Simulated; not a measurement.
Computed results, one entry a study.

```cif
data_klamgwo6
_symmetry_space_group_name_H-M 'F-43m'
_symmetry_Int_Tables_number 216
_cell_length_a 7.9929
_cell_length_b 7.9929
_cell_length_c 7.9929
_cell_angle_alpha 90.000
_cell_angle_beta 90.000
_cell_angle_gamma 90.000
_cell_volume 510.63
loop_
_atom_site_label
_atom_site_type_symbol
_atom_site_symmetry_multiplicity
_atom_site_Wyckoff_symbol
_atom_site_fract_x
_atom_site_fract_y
_atom_site_fract_z
_atom_site_occupancy
K1 K 4 c 0.25000 0.25000 0.25000 1
La1 La 4 d 0.25000 0.25000 0.75000 1
Mg1 Mg 4 a 0.00000 0.00000 0.00000 1
W1 W 4 b 0.50000 0.00000 0.00000 1
O1 O 24 f 0.25713 0.00000 0.00000 1
_calc_subject 'Quasiparticle gap of KLaMgWO6 (F-43m)'
_calc_method 'G0W0 on HSE06, plane waves, PAW; PAW set soft_1 (and 1 further level or step)'
_calc_program 'unnamed code'
_calc_settings_of_one_run 'cutoff 420 eV, 4×4×4 k-mesh, PAW set soft 1, empty bands 700, screening cutoff 180 eV, screening contour deformation, QP bands (v3, c3)'
_calc_cost '2 runs, 1.9 min in all on 1 × NVIDIA H100 80GB HBM3 (shared by 6 runs) with 2 threads of AMD EPYC 7R13 (Zen 3), shared host (the runs of this entry)'
_calc_notes 'In doubt: masses and optical values from hybrid runs of this build are listed as unsure (in some of the runs), which bears on the screening that GW takes from such a start. The cell and positions are those that the Materials Project relaxed with its own functionals (PBE, PBE+U or r2SCAN), kept fixed. Limits: f levels unsure; no spin-orbit coupling.'
_calc_hse06_gap_over_mesh_and_listed_points '3.989 eV, from k = Γ to k = (-0.500, -0.500, 0.000)'
_calc_g0w0_hse06_gap_over_all_8_irreducible_mesh_points '4.593 eV, from k = Γ to k = (0.000, -0.500, -0.500)'
_calc_gw_settings '4×4×4 mesh, 700 empty bands, screening to 180 eV, PAW set soft_1 files'
_calc_known_limits 'finite bands, screening cutoff and k mesh; no spin-orbit coupling in G0W0'
```

[Paths, hosts, dates, memory and timing lines, banners, echoed tables and standing remarks are left out of the program output.]

[Logs are printed without paths, hosts, clocks, repeated set-up lines and the standing remarks that a program may print on its own settings, such as how far it seeks lower states.]

[Runs of the session that timed out or met a known fault of the program may be left out.]

[Cells called generated may have been cut or substituted from an entry of the Crystallography Open Database or the Materials Project.]

[Hosts, paths, dates, database ids (printed as entryN), source tags and the programs' standing remarks are cut or masked in the printed files.]
